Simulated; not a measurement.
**Decaying states in the gap of LiGeN**

How good a tunnel barrier is LiGeN, and along which direction does it leak most?

Calculated with an electronic-structure code; PBE DFT, plane waves, PAW files, in the first sound run; inputs show where later runs differ.

Most raw output is cut from this account.

## 1. Starting point

The structure is hexagonal, space group P6_3mc (No. 186). Conventional cell: a = 3.012 Å, b = 3.012 Å, c = 9.419 Å, α = 90.00°, β = 90.00°, γ = 120.00°. Li has 3 N at 2.18 Å nearest. Nearest to Ge lie 3 N at 2.00 Å. Nearest to N lie 3 Ge at 2.00 Å and 3 Li at 2.18 Å. Farther neighbours and most contacts between anions are not listed.

As a file:

```cif
data_structure
_symmetry_space_group_name_H-M 'P6_3mc'
_symmetry_Int_Tables_number 186
_cell_length_a 3.0124
_cell_length_b 3.0124
_cell_length_c 9.4195
_cell_angle_alpha 90.000
_cell_angle_beta 90.000
_cell_angle_gamma 120.000
_cell_volume 74.03
loop_
_atom_site_label
_atom_site_type_symbol
_atom_site_symmetry_multiplicity
_atom_site_Wyckoff_symbol
_atom_site_fract_x
_atom_site_fract_y
_atom_site_fract_z
_atom_site_occupancy
Li1 Li 2 b 0.66667 0.33333 0.74339 1
Ge1 Ge 2 a 0.00000 0.00000 0.49802 1
N1 N 2 b 0.33333 0.66667 0.60322 1
```

## 2. The bulk crystal and its band edges

The energy window and the wavevectors of the next steps follow from the band edges, so these are searched first, off the mesh as well.

The input, input.yaml:

```yaml
crystal:
  lattice:
    - [3.0124085355, 0.0, 0.0]
    - [-1.5062042677, 2.6088223183, 0.0]
    - [0.0, 0.0, 9.419459]
  atoms:
    - { symbol: Li, position: [0.6666666667, 0.3333333333, 0.743392] }
    - { symbol: Li, position: [0.3333333333, 0.6666666667, 0.243392] }
    - { symbol: Ge, position: [0.0, 0.0, 0.498023] }
    - { symbol: Ge, position: [0.0, 0.0, 0.998023] }
    - { symbol: "N", position: [0.3333333333, 0.6666666667, 0.603223] }
    - { symbol: "N", position: [0.6666666667, 0.3333333333, 0.103223] }
kpoints:
  mp_grid: { grid: [9, 9, 3] }
  band_path: { path: [VBM, CBM], npoints: 30 }
scf:
  occupations: { method: fixed }
hamiltonian:
  xc: pbe
output:
  eigenvalues: true
```

Started as:

```console
> dft run input.yaml --threads 2 --pin off --max-ram 4096MiB --backend cpu --events-out ev --progress --plain --runs-dir out
```

Wall time 46 s (2 threads of Arm Neoverse N1, shared host); peak memory 0.31 GiB; 50 s of CPU time.

Numbers from this step:

| Quantity | Value |
| --- | --- |
| free energy | -9769.1028 eV |
| Fermi energy | 7.603 eV |
| gap on the k-mesh | 1.628 eV |
| gap on path | 1.450 eV, by band count; negative where bands overlap |
| direct gap on path | 2.433 eV |
| edge places on path | 0, 0.7414 1/A along the path |

The electronic bands at the labelled points (eV, zero at the Fermi level (highest filled level under fixed occupations); v1 is the highest filled band, c1 the lowest empty one):

```
  point     v4     v3     v2     v1    c1    c2    c3    c4
    VBM  -2.50  -2.48  -1.66   0.02  4.47  4.85  4.96  5.71
halfway  -2.81  -2.76  -1.24  -0.29  2.64  2.96  4.81  5.95
    CBM  -2.69  -2.64  -1.13  -0.98  1.47  2.18  5.04  5.14
```

The searched edges give 1.45 eV, under the 1.63 eV of the mesh, which misses an edge.

## 3. Decaying states in the gap, plane (001), k-mesh 9×9×3

This step: PBE DFT, plane waves, PAW files; complex bands by layer matching along the plane's normal.

The same crystal is laid in a cell whose first two vectors span the (001) plane (indices of the standard conventional cell, whose axes can be ordered otherwise than in the bulk input). At fixed energy and wavevector in the plane the solver finds all kz, real and complex. A few wavevectors are listed, (0, 0), (-0.5, 0) and (0.151, -0.1458) in units of the plane's reciprocal vectors; the slowest state needn't be among them.

The input, input.yaml:

```yaml
crystal:
  lattice:
    - [3.0124085355, 0.0, 0.0]
    - [1.5062042677, 2.6088223183, 0.0]
    - [0.0, 0.0, 9.419459]
  atoms:
    - { symbol: Li, position: [0.6666666667, 0.6666666667, 0.743392] }
    - { symbol: Li, position: [0.3333333333, 0.3333333333, 0.243392] }
    - { symbol: Ge, position: [0.0, 0.0, 0.498023] }
    - { symbol: Ge, position: [0.0, 0.0, 0.998023] }
    - { symbol: "N", position: [0.3333333333, 0.3333333333, 0.603223] }
    - { symbol: "N", position: [0.6666666667, 0.6666666667, 0.103223] }
kpoints:
  mp_grid: { grid: [9, 9, 3] }
scf:
  occupations: { method: fixed }
hamiltonian:
  xc: pbe
output:
  eigenvalues: true
  transmission:
    leads: [[0, 0]]
    kpoints: [[0.0, 0.0], [-0.5, 0.0], [0.151, -0.1458]]
    e_range: [-1.0, 2.45]
    de: 0.09
```

It took 21 s on 2 threads; peak memory 0.34 GiB; 20 s of CPU time.

This step gave:

* level to which the leads are filled: 0.8138 eV from the Fermi level
* decay constant at the filling level, zone centre: 0.2114 Å⁻¹
* decay constant at the filling level, slowest listed point: 0.2114 Å⁻¹

K parallel (0, 0); values up to 1.5 1/Å, a degenerate pair printed once or twice; energies at which all values exceed this have no row. Table of Im kz of the slowest decaying states by energy, zero at the highest filled level on the SCF mesh:

```
energy (eV)  decay 1 (Å⁻¹)  decay 2 (Å⁻¹)  decay 3 (Å⁻¹)
      -1.00           1.22              -              -
      -0.82           1.32              -              -
      -0.64           1.36              -              -
      -0.55           1.37              -              -
      -0.37           1.39              -              -
      -0.19         0.0739           1.40              -
      -0.01          0.125           1.40              -
       0.17          0.156           1.41              -
       0.26          0.168           1.41              -
       0.44          0.187           1.41              -
       0.62          0.201           1.41           1.50
       0.80          0.211           1.41           1.48
       0.98          0.218           1.40           1.45
       1.16          0.222           1.40           1.43
       1.25          0.223           1.39           1.42
       1.43          0.222           1.39           1.39
       1.61          0.217           1.36           1.38
       1.79          0.209           1.34           1.38
       1.97          0.195           1.31           1.37
       2.06          0.186           1.29           1.36
       2.24          0.159           1.26           1.36
       2.42          0.115           1.23           1.35
```

K parallel (-0.5, 0); values up to 1.5 1/Å, a degenerate pair printed once or twice; energies at which all values exceed this have no row. The Im kz of the slowest decaying states by energy, zero at the highest filled level on the SCF mesh:

```
energy (eV)  decay 1 (Å⁻¹)  decay 2 (Å⁻¹)  decay 3 (Å⁻¹)  decay 4 (Å⁻¹)
      -1.00          0.248          0.921           1.39              -
      -0.73          0.257          0.325          0.934           1.36
      -0.55          0.305          0.345          0.939           1.35
      -0.28          0.347          0.357          0.945           1.33
      -0.01          0.356          0.371          0.947           1.30
       0.26          0.344          0.386          0.947           1.28
       0.44          0.332          0.392          0.945           1.26
       0.71          0.303          0.395          0.942           1.23
       0.98          0.259          0.394          0.936           1.21
       1.16          0.215          0.390          0.931           1.19
       1.43         0.0831          0.380          0.923           1.16
       1.70          0.363          0.913           1.13              -
       1.97          0.331          0.902           1.09              -
       2.15          0.283          0.893           1.07              -
       2.42          0.278          0.880           1.03              -
```

K parallel (0.151, -0.1458); values up to 1.5 1/Å, a degenerate pair printed once or twice; energies at which all values exceed this have no row. Table of Im kz of the slowest decaying states by energy, zero at the highest filled level on the SCF mesh:

```
energy (eV)  decay 1 (Å⁻¹)  decay 2 (Å⁻¹)  decay 3 (Å⁻¹)  decay 4 (Å⁻¹)
      -1.00          0.856           1.12              -              -
      -0.82          0.856           1.13              -              -
      -0.73          0.855           1.12              -              -
      -0.55          0.852           1.12              -              -
      -0.46          0.850           1.12              -              -
      -0.28          0.844           1.12              -              -
      -0.19          0.841           1.12              -              -
      -0.01          0.834           1.11              -              -
       0.08         0.0791          0.831           1.11              -
       0.26          0.154          0.822           1.10              -
       0.35          0.178          0.817           1.10              -
       0.53          0.217          0.807           1.09              -
       0.62          0.232          0.802           1.08              -
       0.80          0.259          0.791           1.07              -
       0.89          0.271          0.785           1.07              -
       1.07          0.291          0.772           1.06              -
       1.16          0.300          0.765           1.05              -
       1.34          0.316          0.751           1.04              -
       1.43          0.323          0.743           1.04              -
       1.61          0.336          0.727           1.02              -
       1.70          0.342          0.719           1.02              -
       1.88          0.352          0.701           1.00           1.49
       1.97          0.357          0.692          0.995           1.48
       2.15          0.365          0.672          0.980           1.46
       2.24          0.368          0.662          0.972           1.46
       2.42          0.375          0.639          0.956           1.44
```

At the listed wavevectors the last open channel is at -0.01 eV and the next at +1.52 eV on the grid. At +0.80 eV, the grid energy nearest the filling level (the middle of the gap on the SCF mesh), the slowest state at the listed wavevectors decays with κ = 0.211 Å⁻¹, its amplitude falling by e over 4.7 Å. Through 1 nm of this crystal that state's transmission falls by exp(−2 × 0.211 Å⁻¹ × 10 Å) = 0.015.

## 4. Decay over the two-dimensional zone

The listed points could miss the slowest state, so one energy near mid-gap is solved on a mesh of 24×24.

Edit input.yaml of step 3 so:

```diff
@@ -20,6 +20,2 @@
   eigenvalues: true
-  transmission:
-    leads: [[0, 0]]
-    kpoints: [[0.0, 0.0], [-0.5, 0.0], [0.151, -0.1458]]
-    e_range: [-1.0, 2.45]
-    de: 0.09
+  transmission: { leads: [[0, 0]], kmesh: [24, 24], e_range: [0.73, 0.74], de: 0.05 }
```

Run time: 32 s. Hardware: 2 threads; peak memory 0.35 GiB.

Numbers from this step:

* least decay constant on the mesh: 0.2078 Å⁻¹

Slowest decay constant (1/Å; 0 where a channel is open) over k1 and k2. At 0.7300 eV from the Fermi level.

Ten even steps from '0' (0.208) to '9' (0.465):
```
446678876644566788887665
666689866666667899987666
666433466666789766798766
778323877778643323346877
889339888894211111124988
888488889731100000113798
876678896310000000013698
766678962100000000012698
666678731000000000013787
646679310000000000013976
446684100000000000014866
356762100000000000126765
466841000000000000148664
667931000000000001397664
678731000000000013787666
789621000000000126987666
889631000000001369887667
889731100000113798888488
888942111111249888893398
777864332334687777832387
666789766798766666433466
666678999876666666898666
456678888766544667887664
346678887664346678887664
```
Columns: k1 (b1) from -0.5 to 0.458; rows upwards: k2 (b2) from -0.5 to 0.458.

The least value on the mesh is 0.208 Å⁻¹ at +0.73 eV. At that energy the listed points give about 0.208 Å⁻¹ by interpolation, so the mesh holds no clearly slower state.

## 5. Complex bands, plane (100), k-mesh 9×3×9

The same for the (100) plane, at (0, 0), (-0.5, 0) and (0.1458, 0), to see how the decay depends on direction.

The input, input.yaml:

```yaml
crystal:
  lattice:
    - [3.0124085355, 0.0, 0.0]
    - [0.0, 9.419459, 0.0]
    - [1.5062042677, 0.0, 2.6088223183]
  atoms:
    - { symbol: Li, position: [0.6666666667, 0.256608, 0.6666666667] }
    - { symbol: Li, position: [0.3333333333, 0.756608, 0.3333333333] }
    - { symbol: Ge, position: [0.0, 0.501977, 0.0] }
    - { symbol: Ge, position: [0.0, 0.001977, 0.0] }
    - { symbol: "N", position: [0.3333333333, 0.396777, 0.3333333333] }
    - { symbol: "N", position: [0.6666666667, 0.896777, 0.6666666667] }
kpoints:
  mp_grid: { grid: [9, 3, 9] }
scf:
  occupations: { method: fixed }
hamiltonian:
  xc: pbe
output:
  eigenvalues: true
  transmission:
    leads: [[0, 0]]
    kpoints: [[0.0, 0.0], [-0.5, 0.0], [0.1458, 0.0]]
    e_range: [-1.0, 2.45]
    de: 0.07
```

It took 2.7 min on 2 threads; peak memory 0.78 GiB; 4 min of CPU time.

This step gave:

- decay constant at the filling level, zone centre: 0.2467 Å⁻¹
- decay constant at the filling level, slowest listed point: 0.2454 Å⁻¹

K parallel (0, 0); values up to 1.5 1/Å, a degenerate pair printed once or twice; energies at which all values exceed this have no row. Table of Im kz of the slowest decaying states by energy, zero at the highest filled level on the SCF mesh:

```
energy (eV)  decay 1 (Å⁻¹)  decay 2 (Å⁻¹)  decay 3 (Å⁻¹)  decay 4 (Å⁻¹)
      -1.00         0.0307         0.0695         0.0768          0.169
      -0.86          0.104          0.117          0.249          0.258
      -0.72          0.126          0.145          0.274          0.318
      -0.58          0.139          0.167          0.294          0.365
      -0.44          0.139          0.185          0.309          0.403
      -0.30         0.0757          0.200          0.320          0.331
      -0.16          0.213          0.259          0.329          0.464
      -0.02          0.224          0.241          0.335          0.488
       0.12          0.186          0.235          0.238          0.338
       0.26          0.241          0.262          0.340          0.529
       0.40          0.246          0.309          0.339          0.546
       0.54          0.246          0.253          0.336          0.342
       0.68          0.247          0.258          0.331          0.368
       0.75          0.247          0.260          0.328          0.379
       0.89          0.246          0.263          0.288          0.349
       1.03          0.234          0.245          0.266          0.377
       1.17          0.189          0.242          0.267          0.387
       1.31          0.136          0.238          0.268          0.388
       1.45         0.0477          0.232          0.267          0.380
       1.59          0.224          0.266          0.361          0.463
       1.73          0.215          0.263          0.326          0.480
       1.87          0.202          0.260          0.272          0.500
       2.01          0.187          0.198          0.255          0.521
       2.15         0.0764          0.167          0.249          0.540
       2.29          0.141          0.242          0.556          0.661
       2.43          0.104          0.234          0.568          0.665
```

K parallel (0, 0). Table of Re kz of states that move upwards by energy, zero at the highest filled level on the SCF mesh:

```
energy (eV)  channel 1 (Å⁻¹)  channel 2 (Å⁻¹)
      -1.00                -                -
      -0.86            -1.10                -
      -0.79            -1.07                -
      -0.65            -1.01                -
      -0.51           -0.959                -
      -0.44           -0.932                -
      -0.30           -0.875                -
      -0.16           -0.807            0.253
      -0.02           -0.690            0.484
       0.05                -                -
       0.19                -                -
       0.33                -                -
       0.40                -                -
       0.54                -                -
       0.68                -                -
       0.75                -                -
       0.89                -                -
       1.03                -                -
       1.10                -                -
       1.24                -                -
       1.38                -                -
       1.45                -                -
       1.59            -1.09                -
       1.73            -1.03                -
       1.87           -0.990                -
       1.94           -0.971                -
       2.08           -0.937                -
       2.22            -1.11           -0.906
       2.29            -1.05           -0.892
       2.43           -0.976           -0.863
```

K parallel (-0.5, 0); values up to 1.5 1/Å, a degenerate pair printed once or twice; energies at which all values exceed this have no row. Table of Im kz of the slowest decaying states by energy, zero at the highest filled level on the SCF mesh:

```
energy (eV)  decay 1 (Å⁻¹)  decay 2 (Å⁻¹)  decay 3 (Å⁻¹)  decay 4 (Å⁻¹)
      -1.00         0.0473          0.300           1.31              -
      -0.86          0.308           1.30              -              -
      -0.72         0.0763          0.307          0.319           1.28
      -0.58         0.0983          0.306          0.327           1.27
      -0.44          0.225          0.305          0.332           1.25
      -0.30          0.290          0.304          0.334           1.23
      -0.16          0.303          0.335          0.338           1.21
      -0.02          0.300          0.335          0.376           1.19
       0.12          0.296          0.334          0.409           1.17
       0.26          0.290          0.332          0.437           1.15
       0.40          0.283          0.328          0.463           1.12
       0.54          0.273          0.324          0.487           1.10
       0.68          0.261          0.318          0.510           1.07
       0.75          0.254          0.315          0.522           1.06
       0.89          0.236          0.308          0.544           1.02
       1.03          0.213          0.299          0.565          0.991
       1.17          0.182          0.288          0.580          0.961
       1.31          0.137          0.275          0.588          0.938
       1.45         0.0498          0.259          0.586          0.857
       1.59          0.240          0.579          0.815           1.01
       1.73          0.216          0.569          0.797           1.00
       1.87          0.185          0.557          0.792          0.994
       2.01          0.140          0.544          0.795          0.975
       2.15         0.0571          0.531          0.808          0.947
       2.29          0.517          0.844          0.896              -
       2.43          0.503          0.862              -              -
```

[end of part 1 of 2]

[Logs are printed without paths, hosts, clocks, repeated set-up lines and the standing remarks that a program may print on its own settings, such as how far it seeks lower states.]

[Hosts, paths, dates, database ids (printed as entryN), source tags and the programs' standing remarks are cut or masked in the printed files.]
